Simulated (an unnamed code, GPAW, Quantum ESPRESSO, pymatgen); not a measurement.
**Which functional reproduces the cell of V3Ge?**

The experiment: a structure determination of V3Ge (Zeitschrift fuer Naturforschung, Teil A. Physikalische Chemie, Kosmophysik (2,1947-32,1977) 24 1134 1969; from the Crystallography Open Database) gives coordinates of symmetry Pm-3n and, in the standard setting, a = 4.7800 Å; the temperature isn't stated. The entry comes from a compilation or from a paper whose title names another subject. Of 3 other database entries left by a screen for date, conditions and known doubts (one for each paper, copies merged, outliers from papers on other subjects dropped), 3 agree within 0.3 % on the edges; their volumes differ by -0.8 to +0.3 %. The edges are given to two decimals, so volume errors under about 0.3 % aren't resolved. The runs start from another database entry of the same phase, one of these (a = 4.7750 Å). The calculations give a static lattice, without the thermal and zero-point expansion that the measured cell holds, so a cell somewhat smaller than measured can be the better one. How near does each level of theory come, and at what cost?

Method: plane-wave DFT, scalar-relativistic, without spin-orbit coupling; levels PBEsol, LDA, r2SCAN, r2SCAN+rVV10 and PBEsol-D3(BJ), program as each step says, in the unnamed code.

## (1) Starting point

The structure is cubic, space group Pm-3n (No. 223). Conventional cell: a = 4.775 Å, b = 4.775 Å, c = 4.775 Å, α = 90.00°, β = 90.00°, γ = 90.00°. V has 2 V at 2.39 Å and 4 Ge at 2.67 Å nearest. Nearest to Ge lie 12 V at 2.67 Å. Farther neighbours are not listed.

## (2) PBEsol, the base run

PBEsol is the base level; it sets the cell against which the other runs are read. The cutoff is 420 eV.

Contents of input.yaml:

```yaml
crystal:
  lattice:
    - [4.775, 0.0, 0.0]
    - [0.0, 4.775, 0.0]
    - [0.0, 0.0, 4.775]
  atoms:
    - { symbol: V, position: [0.25, 0.0, 0.5], spin: 2.0 }
    - { symbol: V, position: [0.5, 0.75, 0.0], spin: 2.0 }
    - { symbol: V, position: [0.75, 0.0, 0.5], spin: 2.0 }
    - { symbol: V, position: [0.5, 0.25, 0.0], spin: 2.0 }
    - { symbol: V, position: [0.0, 0.5, 0.75], spin: 2.0 }
    - { symbol: V, position: [0.0, 0.5, 0.25], spin: 2.0 }
    - { symbol: Ge, position: [0.0, 0.0, 0.0] }
    - { symbol: Ge, position: [0.5, 0.5, 0.5] }
magnetization:
  spin_polarized: true
kpoints:
  mp_grid: { grid: [7, 7, 7] }
scf:
  occupations: { method: fermi_dirac, width: 0.05 }
hamiltonian:
  xc: pbesol
  pseudopotentials: { kind: paw, paw: { folder: soft_1 }, xc_functional: pbe }
relax:
  f_tol: 0.01
  max_steps: 60
  cell: { stress_tol: 0.02 }
output:
  forces: true
  stress: true
  write_density: true
  write_potential: true
  elf: true
  volumetric_format: npy
```

Command:

```bash
$ dft run input.yaml --threads 8 --pin off --max-ram 16384MiB --backend cpu --events-out ev --progress --plain --runs-dir out
```

Numbers of over 12 decimals in the logs are rounded to 6 here.

The program printed:

```text
Engine: dft, aarch64-unknown-linux-gnu
Pseudopotentials: kind: paw
Pseudopotential: V, paw, valence charge 13, recommended cutoff 420 eV (normal), soft_1/V.paw
Pseudopotential: Ge, paw, valence charge 14, recommended cutoff 420 eV (normal), soft_1/Ge.paw
Functional definition: PBEsol
  exchange = pbesol_x
  correlation = pbesol_c
Crystal: 8 atoms, lattice volume = 108.873 Å³
Basis set: ecut = 420 eV, 2103 PW (Γ), exchange–correlation on 64×64×64 points (8 copies of the dense FFT grid, shifted against one another)
Bands: 71, of which v1, the nominal top of the filled ones, is band 53 counted from 1 (52 counted from 0)
Symmetry: 48 space group operations
Space group: Pm-3n (ITA 223), of the structure as read, at distance tolerance 4.8e-5 Å
Magnetic group: BNS 223.104 (UNI 1606), of the structure as read, at distance tolerance 4.8e-5 Å
k-points: 20 of 343
Non-local potential: V, projectors of the file, l = 0: 3, l = 1: 2, l = 2: 3, l = 3: 1
Non-local potential: Ge, projectors of the file, l = 0: 2, l = 1: 2, l = 2: 3, l = 3: 1
PAW form: soft (Blöchl's): semilocal exchange-correlation on the pseudo side does not see the compensation charge
PAW frozen core: V, regenerated for the run's functional, and the local potential with it (the file was generated under x = pbe(κ = 0.804, μ = 0.219515), c = pbe(β = 0.066725))
PAW frozen core: Ge, regenerated for the run's functional, and the local potential with it (the file was generated under x = pbe(κ = 0.804, μ = 0.219515), c = pbe(β = 0.066725))
PAW one-centre angular grid: V, 590 points (default); XC on 64 Gauss nodes
PAW one-centre angular grid: Ge, 590 points (default); XC on 64 Gauss nodes
Initial density: superposition of atomic densities (chi_scale 0.1, normalization cell)
Starting moments: Σ|m| = 12 μB on 6 of 8 sites
Initial wavefunctions: pseudopotential atomic-orbital guess
Functional: x = pbesol(κ = 0.804, μ = 0.123457), c = pbesol(β = 0.046)
SCF iter   1: F=—  HF=-25817.456124 eV  |F-HF|=—  |Δ(HF+E_count)|=         —  Δρ=8.58e-2 (↑8.58e-2 ↓4.03e-2)  dr2=4.02e0  dr2_m=3.45e0  M=6.694 μB ∫|m|=6.957 μB  β_m=0.30  ethr=3.10e-3  ⟨swp⟩=5.8  Hψ=8784  notcnv=0
Mixer restart at iter 1: flushing history
preconditioner: auto → Kerker (q_TF=auto, 2.716 Å⁻¹)  [metal: Δε(μ)=0.010 eV  Ē_g=12.900 eV  σ=0.050 eV  W_gap=0.05  n_scr=32 (ndim 8)  ℏωp=27.1 eV  f_vac=0.000  D(μ)=7.33/eV (n_scr^D=80)]
spin=Collinear: Kerker preconditioning applied to the charge; magnetization (m = ρ↑ − ρ↓) channel mixes plain (no charge-response kernel on spin).
SCF iter   2: F=—  HF=-25816.955665 eV  |F-HF|=—  |Δ(HF+E_count)|=   5.00e-1  Δρ=5.83e-2 (↑5.83e-2 ↓3.86e-2)  dr2=1.42e0  dr2_m=2.07e0  M=6.171 μB ∫|m|=6.432 μB  β_m=0.63  ethr=3.10e-3  ⟨swp⟩=2.2  Hψ=4132  notcnv=0  defer=221
SCF iter   3: F=—  HF=-25820.718592 eV  |F-HF|=—  |Δ(HF+E_count)|=    3.76e0  Δρ=2.38e-2 (↑2.26e-2 ↓2.38e-2)  dr2=1.73e-1  dr2_m=5.10e-1  M=3.998 μB ∫|m|=4.221 μB  β_m=0.82  ethr=1.34e-3  ⟨swp⟩=2.0  Hψ=4125  notcnv=0  defer=221
SCF iter   4: F=—  HF=-25821.554501 eV  |F-HF|=—  |Δ(HF+E_count)|=         —  Δρ=1.01e-2 (↑1.01e-2 ↓8.01e-3)  dr2=2.95e-2  dr2_m=7.02e-2  M=1.265 μB ∫|m|=1.346 μB  β_m=0.82  ethr=1.63e-4  ⟨swp⟩=3.2  Hψ=5520  notcnv=0  defer=206
Mixer restart at iter 4: flushing history
SCF iter   5: F=—  HF=-25821.759959 eV  |F-HF|=—  |Δ(HF+E_count)|=   2.05e-1  Δρ=6.64e-3 (↑6.64e-3 ↓4.49e-3)  dr2=1.26e-2  dr2_m=2.91e-2  M=0.880 μB ∫|m|=0.926 μB  β_m=0.87  ethr=2.78e-5  ⟨swp⟩=2.5  Hψ=5098  notcnv=0  defer=306
SCF iter   6: F=—  HF=-25821.780294 eV  |F-HF|=—  |Δ(HF+E_count)|=   2.03e-2  Δρ=2.34e-3 (↑1.70e-3 ↓2.34e-3)  dr2=2.14e-3  dr2_m=3.19e-3  M=0.351 μB ∫|m|=0.363 μB  β_m=0.87  ethr=1.19e-5  ⟨swp⟩=2.3  Hψ=4963  notcnv=0  defer=306
SCF iter   7: F=—  HF=-25821.779985 eV  |F-HF|=—  |Δ(HF+E_count)|=   3.09e-4  Δρ=1.36e-3 (↑5.77e-4 ↓1.36e-3)  dr2=1.76e-3  dr2_m=6.69e-4  M=0.186 μB ∫|m|=0.190 μB  β_m=0.90  ethr=2.02e-6  ⟨swp⟩=2.0  Hψ=4371  notcnv=0  defer=306
SCF iter   8: F=—  HF=-25821.782871 eV  |F-HF|=—  |Δ(HF+E_count)|=   2.89e-3  Δρ=6.07e-4 (↑4.57e-4 ↓6.07e-4)  dr2=1.68e-4  dr2_m=2.59e-4  M=0.119 μB ∫|m|=0.123 μB  β_m=0.95  ethr=1.66e-6  ⟨swp⟩=2.0  Hψ=4027  notcnv=0  defer=306
SCF iter   9: F=—  HF=-25821.782831 eV  |F-HF|=—  |Δ(HF+E_count)|=   4.03e-5  Δρ=4.27e-4 (↑1.34e-4 ↓4.27e-4)  dr2=2.33e-4  dr2_m=5.42e-5  M=0.052 μB ∫|m|=0.054 μB  β_m=0.87  ethr=1.59e-7  ⟨swp⟩=2.0  Hψ=4765  notcnv=0  defer=306
SCF iter  10: F=—  HF=-25821.782780 eV  |F-HF|=—  |Δ(HF+E_count)|=   5.08e-5  Δρ=9.53e-5 (↑9.53e-5 ↓5.91e-5)  dr2=4.85e-6  dr2_m=4.80e-6  M=0.018 μB ∫|m|=0.019 μB  β_m=0.92  ethr=1.59e-7  ⟨swp⟩=2.1  Hψ=4566  notcnv=0  defer=306
SCF iter  11: F=—  HF=-25821.782795 eV  |F-HF|=—  |Δ(HF+E_count)|=   1.54e-5  Δρ=1.44e-5 (↑1.44e-5 ↓9.42e-6)  dr2=1.18e-7  dr2_m=1.01e-7  M=0.003 μB ∫|m|=0.003 μB  β_m=0.96  ethr=4.58e-9  ⟨swp⟩=2.0  Hψ=4777  notcnv=0  defer=306
SCF iter  12: F=—  HF=-25821.782795 eV  |F-HF|=—  |Δ(HF+E_count)|=   1.15e-7  Δρ=3.28e-6 (↑3.28e-6 ↓3.09e-6)  dr2=4.85e-9  dr2_m=8.21e-9  M=0.001 μB ∫|m|=0.001 μB  β_m=0.98  ethr=1.12e-10  ⟨swp⟩=2.0  Hψ=4994  notcnv=0  defer=306
SCF iter  13: F=—  HF=-25821.782795 eV  |F-HF|=—  |Δ(HF+E_count)|=   2.20e-9  Δρ=2.99e-7 (↑2.99e-7 ↓2.22e-7)  dr2=2.12e-10  dr2_m=9.26e-12  M=0.000 μB ∫|m|=0.000 μB  β_m=0.99  ethr=4.58e-12  ⟨swp⟩=2.0  Hψ=4741  notcnv=0  defer=306
SCF iter  14: F=-25821.782795 eV  HF=-25821.782795 eV  |F-HF|=2.18e-11  |Δ(HF+E_count)|=  6.55e-11  Δρ=1.16e-7 (↑1.16e-7 ↓1.03e-7)  dr2=4.82e-11  dr2_m=9.71e-13  M=0.000 μB ∫|m|=0.000 μB  ethr=1.00e-12  ⟨swp⟩=3.2  Hψ=10166  notcnv=0
WARN: the starting moments were not kept: the SCF closed with an absolute magnetisation of 1.6e-5 μB, where they sum to 12 μB in size (6 sites). That is at most 0.1 of that sum. Measured as dr2_m measures the in/out step, that magnetisation stands 2.2e-11 eV from none, at or under the dr2_threshold of 1.0e-7 eV: it is no larger than a step whose dr2_m would equal this threshold. The system may hold no moment; this SC [...]
SCF 1 converged in 14 iterations: F = -25821.782795 eV  dr2 = 4.82e-11
  greatest PAW one-centre occupation: 1.000 electrons in one spin orbital (limit 2), on the V atom at site 3 (counted from 0), in its partial waves of l = 0
relax step   1: F+E_penalty+E_count = -25821.78279549 eV  Δ(F+E_penalty+E_count) = +0.000e0 eV  max|allowed force component| = 2.371e-17 eV/Å  Δτ_max = 0.0000 Å  P = -8.072 GPa  Ω = 108.873 Å³  (14 SCF iters, dr2 threshold 1.00e-7 eV, accepted)
[...]
relax step   2: F+E_penalty+E_count = -25821.90716609 eV  Δ(F+E_penalty+E_count) = -1.244e-1 eV  max|allowed force component| = 4.626e-17 eV/Å  Δτ_max = 0.0000 Å  P = +1.571 GPa  Ω = 103.380 Å³  energy of the carried Pulay correction = +5.454e-3 eV  (11 SCF iters, dr2 threshold 8.00e-7 eV, accepted)
[...]
relax step   3: F+E_penalty+E_count = -25821.91016853 eV  Δ(F+E_penalty+E_count) = -3.002e-3 eV  max|allowed force component| = 2.284e-17 eV/Å  Δτ_max = 0.0000 Å  P = -0.111 GPa  Ω = 104.237 Å³  energy of the carried Pulay correction = +4.585e-3 eV  (9 SCF iters, dr2 threshold 8.00e-7 eV, accepted)
[...]
relax step   4: F+E_penalty+E_count = -25821.91024591 eV  Δ(F+E_penalty+E_count) = -7.739e-5 eV  max|allowed force component| = 5.161e-17 eV/Å  Δτ_max = 0.0000 Å  P = -0.001 GPa  Ω = 104.180 Å³  energy of the carried Pulay correction = +4.642e-3 eV  (8 SCF iters, dr2 threshold 3.07e-8 eV, accepted)
[...]
relax step   5: F+E_penalty+E_count = -25821.90577039 eV  Δ(F+E_penalty+E_count) = +4.476e-3 eV  max|allowed force component| = 5.927e-17 eV/Å  Δτ_max = 0.0000 Å  P = -0.006 GPa  Ω = 104.180 Å³  stress off target by 5.87e-3 GPa  SCF on the basis re-selected at this cell (its energy is not comparable with the rows above)  (9 SCF iters)
basis re-selected at this cell: Δ(F+E_penalty+E_count) = +4.476e-3 eV, ΔP = -0.005 GPa vs the last step (what re-selecting the basis moved, of the pressure what is left beyond the Pulay correction that the steps carried, after the strain that the cell walked since its last selection, with what the two solves' SCF thresholds leave and, on support functions, any second-order correction that the steps lacked; it is no m [...]
SCF converged after 9 iterations
Magnetization: 0.0000 μB (53.0000 up, 53.0000 down)
Absolute magnetization: 0.0000 μB (∫|ρ↑−ρ↓|, with the PAW one-centre terms)
Spin contamination: 0.0000 ħ² per cell (⟨S²⟩ above its minimum at these occupations)
Per-site moments (μB) at R_I (Å): [(1.1874606211906096e-6, 0.970485), (1.1874606211017363e-6, 0.970485), (1.1874606210230988e-6, 0.970485), (1.1874606210340546e-6, 0.970485), (1.1874606210542754e-6, 0.970485), (1.1874606210451598e-6, 0.970485), (-2.5944521280050607e-8, 1.085036), (-2.594452117649906e-8, 1.085036)]
Free energy (F): -25821.905770 eV
Harris-Foulkes:  -25821.905770 eV  (|F-HF|=7.28e-12)
Internal energy: -25821.794464 eV  (E = F + TS)
E sigma→0 (E₀):  -25821.850117 eV
Entropy (-TS):   -0.111306 eV (-13.913 meV/atom)
Fermi energy:    17.028427 eV
--- Per-component energies (eV) ---
  E_band       = -883.219105
  E_kinetic    = 1974.761757
  E_local      = -9016.906529  (includes V_loc(G=0)·N_el)
  E_nonlocal   = 946.036315
  E_hartree    = 4046.108369
  E_xc         = -834.618717
  E_vxc        = -1010.554354  (∫ρ·V_xc dr)
  E_paw        = -10547.247315  (= ΣΔE_a)
  E_vpaw       = -1868.778004  (= ΣTr[D̂ρ^β])
  E_aug_tail   = 0.004992  (compensation charges beyond the density's cutoff)
  E_ewald      = -12392.667288
  E_core_change = 2.733952  (= ΣΔE_core)
  E_smearing   = -0.111306  (= −TS)
  E_closure    = -0.000000  (closes the sum)
  Σ components = -25821.905770   (vs F -25821.905770, Δ=0.00e0)
--- Forces (eV/Å), atoms counted from 1 ---
  atom   1  V      0.00000000     0.00000000    -0.00000000
  atom   2  V     -0.00000000     0.00000000    -0.00000000
  atom   3  V     -0.00000000    -0.00000000     0.00000000
  atom   4  V      0.00000000    -0.00000000     0.00000000
  atom   5  V     -0.00000000    -0.00000000     0.00000000
  atom   6  V      0.00000000     0.00000000    -0.00000000
  atom   7  Ge     0.00000000     0.00000000    -0.00000000
  atom   8  Ge     0.00000000    -0.00000000     0.00000000
  max |Σ_I F_I| component: 2.54e-17 eV/Å
--- Stress (GPa, compression-positive) ---
       -0.005867      -0.000000      -0.000000
       -0.000000      -0.005867       0.000000
       -0.000000       0.000000      -0.005867
  P = ⅓ Tr σ = -0.0059 GPa (-0.059 kbar)
--- Band table (eV; the first three rows and the last of 40) ---
  k-point 0 ↑: bands = [... 49 lower, 16.5036, 16.5036, 16.5036, 16.9827, 16.9827, 18.9630, 18.9630, 18.9630, ... 14 higher]
  k-point 1 ↑: bands = [... 49 lower, 16.4991, 16.5234, 16.5234, 17.0052, 17.0253, 18.8056, 18.9136, 18.9136, ... 14 higher]
  k-point 2 ↑: bands = [... 49 lower, 16.4726, 16.4785, 16.4785, 16.9891, 16.9998, 18.2640, 18.8374, 18.8374, ... 14 higher]
  k-point 19 ↓: bands = [... 49 lower, 16.8250, 16.9601, 17.0710, 17.0710, 17.0821, 17.1908, 17.1908, 17.4186, ... 14 higher]
--- Relaxed structure (4 steps of the walk, 4 accepted, 1 SCFs on fresh bases) ---
  F+E_penalty+E_count = -25821.90577039 eV   max|allowed force component| = 5.927e-17 eV/Å   (the final SCF, on the basis selected at the relaxed cell)
  cell:  # Å, volume = 104.1802 Å³
    - [4.705383, 0, 0]
    - [0, 4.705383, 0.0]
    - [0, 0, 4.705383]
  atoms:
    - { symbol: V, position: [0.25, 0, 0.5] }
    - { symbol: V, position: [0.5, 0.750000, 0] }
    - { symbol: V, position: [0.750000, 0, 0.5] }
    - { symbol: V, position: [0.5, 0.25, 0] }
    - { symbol: V, position: [0, 0.5, 0.750000] }
    - { symbol: V, position: [0, 0.5, 0.25] }
    - { symbol: Ge, position: [0, 0, 0] }
    - { symbol: Ge, position: [0.5, 0.5, 0.5] }
```

Elapsed: 23 s, on 8 threads of Arm Neoverse V1, shared host; peak memory 0.83 GiB; 2.9 min of CPU time.

The PAW files were generated with PBE; the program regenerates their frozen core and local potential for this functional.

Relaxation path:

```csv
step,energy less that of the first step (eV),largest force component (eV/Å),pressure (GPa),volume (Å³)
1,0.0000,0.0000,-8.07,108.87
2,-0.1244,0.0000,1.57,103.38
3,-0.1274,0.0000,-0.11,104.24
4,-0.1275,0.0000,0.00,104.18
5*,-0.1230,0.0000,-0.01,104.18
```

Relaxation steps marked * repeat the geometry before them on a plane-wave basis chosen anew for their cell, so energy and pressure can jump there.

Forces are held to the 48 operations that the run works with; a distortion that breaks them can't arise in this run.

```csv
"conventional cell, symmetrised",before,after,change
a (Å),4.775,4.705,-1.5 %
b (Å),4.775,4.705,-1.5 %
c (Å),4.775,4.705,-1.5 %
volume (Å³/atom),13.61,13.02,-4.3 %
```

Final coordinates:

```
V Ge
1.0
     4.70538    0.00000    0.00000
     0.00000    4.70538    0.00000
     0.00000    0.00000    4.70538
V Ge
6 2
Direct
  0.25000 0.00000 0.50000
  0.50000 0.75000 0.00000
  0.75000 0.00000 0.50000
  0.50000 0.25000 0.00000
  0.00000 0.50000 0.75000
  0.00000 0.50000 0.25000
  0.00000 0.00000 0.00000
  0.50000 0.50000 0.50000
```

Conventional cell: a = 4.7054 Å (-1.56 %); volume 13.023 Å³ an atom; the starting moments died out.

PBEsol: volume error -4.6 %.

ELF of down spins in the ac plane at fractional y = 0.000, with atoms of V and Ge within 0.2 Å of it. It is the smooth field of the valence electrons, not physical close to the nuclei.

Ten even steps from '0' (0.14) to '9' (0.71), each cell a mean:
```
01465322236630
23565443456653
55544566654455
53000257410014
20143124114301
12798522269851
15999832599983
13899622489962
10365213136520
41000146200002
65322467632246
45665554556654
02565322246641
50465211136520
```
Columns run along a (4.7 Å), rows up along c (4.7 Å). Atoms in or near the plane, at fractional coordinates: V at (0.25, 0.50), V at (0.75, 0.50), Ge at (0.00, 0.00).

ELF in the ac plane at fractional y = 0.000, with atoms of V and Ge within 0.2 Å of it. It is the smooth field of the valence electrons, not physical close to the nuclei.

Ten even steps from '0' (0.14) to '9' (0.71), each cell a mean:
```
01465322236630
23565443456653
55544566654455
53000257410014
20143124114301
12798522269851
15999832599983
13899622489962
10365213136520
41000146200002
65322467632246
45665554556654
02565322246641
50465211136520
```
Columns run along a (4.7 Å), rows up along c (4.7 Å). Atoms in or near the plane, at fractional coordinates: V at (0.25, 0.50), V at (0.75, 0.50), Ge at (0.00, 0.00).

## (3) LDA

The local density approximation comes next; it usually gives cells that are too small.

input.yaml, as its differences from that of step 2:

```diff
@@ -21,3 +21,3 @@
 hamiltonian:
-  xc: pbesol
+  xc: lda
   pseudopotentials: { kind: paw, paw: { folder: soft_1 }, xc_functional: pbe }
@@ -30,5 +30 @@
   stress: true
-  write_density: true
-  write_potential: true
-  elf: true
-  volumetric_format: npy
```

The program printed:

```text
[...]
Crystal: 8 atoms, lattice volume = 108.873 Å³
Basis set: ecut = 420 eV, 2103 PW (Γ)
Bands: 71, of which v1, the nominal top of the filled ones, is band 53 counted from 1 (52 counted from 0)
Symmetry: 48 space group operations
[...]
k-points: 20 of 343
[...]
Starting moments: Σ|m| = 12 μB on 6 of 8 sites
[...]
- [4.659602, 0, 0]
    - [0, 4.659602, 0.0]
    - [0, 0.0, 4.659602]
  atoms:
    - { symbol: V, position: [0.25, 0, 0.5] }
    - { symbol: V, position: [0.5, 0.750000, 0] }
    - { symbol: V, position: [0.750000, 0, 0.5] }
    - { symbol: V, position: [0.5, 0.25, 0] }
    - { symbol: V, position: [0, 0.5, 0.750000] }
    - { symbol: V, position: [0, 0.5, 0.25] }
    - { symbol: Ge, position: [0, 0, 0] }
    - { symbol: Ge, position: [0.5, 0.5, 0.5] }
[key lines of the parts left out:]
SCF converged after 5 iterations
Magnetization: -0.0000 μB (53.0000 up, 53.0000 down)
Free energy (F): -25597.393946 eV
Fermi energy:    17.404054 eV
P = ⅓ Tr σ = -0.0000 GPa (-0.000 kbar)
```

Elapsed: 28 s, on 8 threads; peak memory 0.82 GiB; 3.3 min of CPU time.

Conventional cell: a = 4.6596 Å (-2.52 %); volume 12.646 Å³ an atom; the starting moments died out.

LDA: volume error -7.4 %, against -4.6 % for PBEsol; the edges move by 0.97 % at most.

## (4) r2SCAN

The meta-GGA r2SCAN adds the kinetic-energy density and is more flexible than a GGA; it wants a higher cutoff. The cutoff is 500 eV.

input.yaml, as its differences from that of step 3:

```diff
@@ -21,4 +21,4 @@
 hamiltonian:
-  xc: lda
-  pseudopotentials: { kind: paw, paw: { folder: soft_1 }, xc_functional: pbe }
+  xc: r2scan
+  pseudopotentials: { kind: paw, paw: { folder: soft_1 } }
 relax:
```

The program printed:

```text
[...]
Crystal: 8 atoms, lattice volume = 108.873 Å³
Basis set: ecut = 500 eV, 2777 PW (Γ), exchange–correlation on 144×144×144 points (64 copies of the dense FFT grid, shifted against one another)
Bands: 71, of which v1, the nominal top of the filled ones, is band 53 counted from 1 (52 counted from 0)
Symmetry: 48 space group operations
[...]
- [4.738587, 0, 0]
    - [0, 4.738587, 0.0]
    - [0, 0.0, 4.738587]
  atoms:
    - { symbol: V, position: [0.25, 0, 0.5] }
    - { symbol: V, position: [0.5, 0.75, 0] }
    - { symbol: V, position: [0.75, 0, 0.5] }
    - { symbol: V, position: [0.5, 0.25, 0] }
    - { symbol: V, position: [0, 0.5, 0.75] }
    - { symbol: V, position: [0, 0.5, 0.25] }
    - { symbol: Ge, position: [0, 0, 0] }
    - { symbol: Ge, position: [0.5, 0.5, 0.5] }
[key lines of the parts left out:]
SCF converged after 14 iterations
Magnetization: 0.8476 μB (53.4238 up, 52.5762 down)
Free energy (F): -26111.244625 eV
Fermi energy:    16.730088 eV
P = ⅓ Tr σ = -0.0036 GPa (-0.036 kbar)
```

Run time: 56 s. Hardware: 8 threads; peak memory 1.1 GiB.

The PAW files were generated with PBE; the program regenerates their frozen core for this functional.

Conventional cell: a = 4.7386 Å (-0.87 %); volume 13.300 Å³ an atom; total moment 0.85 μB a primitive cell.

r2SCAN: volume error -2.6 %, against -4.6 % for PBEsol; the edges move by 0.71 % at most. The moment changes too, from 0.00 to 0.85 μB, and moment and volume are coupled.

[end of part 1 of 2]

[Logs are printed without paths, hosts, clocks, repeated set-up lines and the standing remarks that a program may print on its own settings, such as how far it seeks lower states.]

[Hosts, paths, dates, database ids (printed as entryN), source tags and the programs' standing remarks are cut or masked in the printed files.]

[Quantum ESPRESSO's closing line is left out.]

[This study's Quantum ESPRESSO runs used version 7.5.]
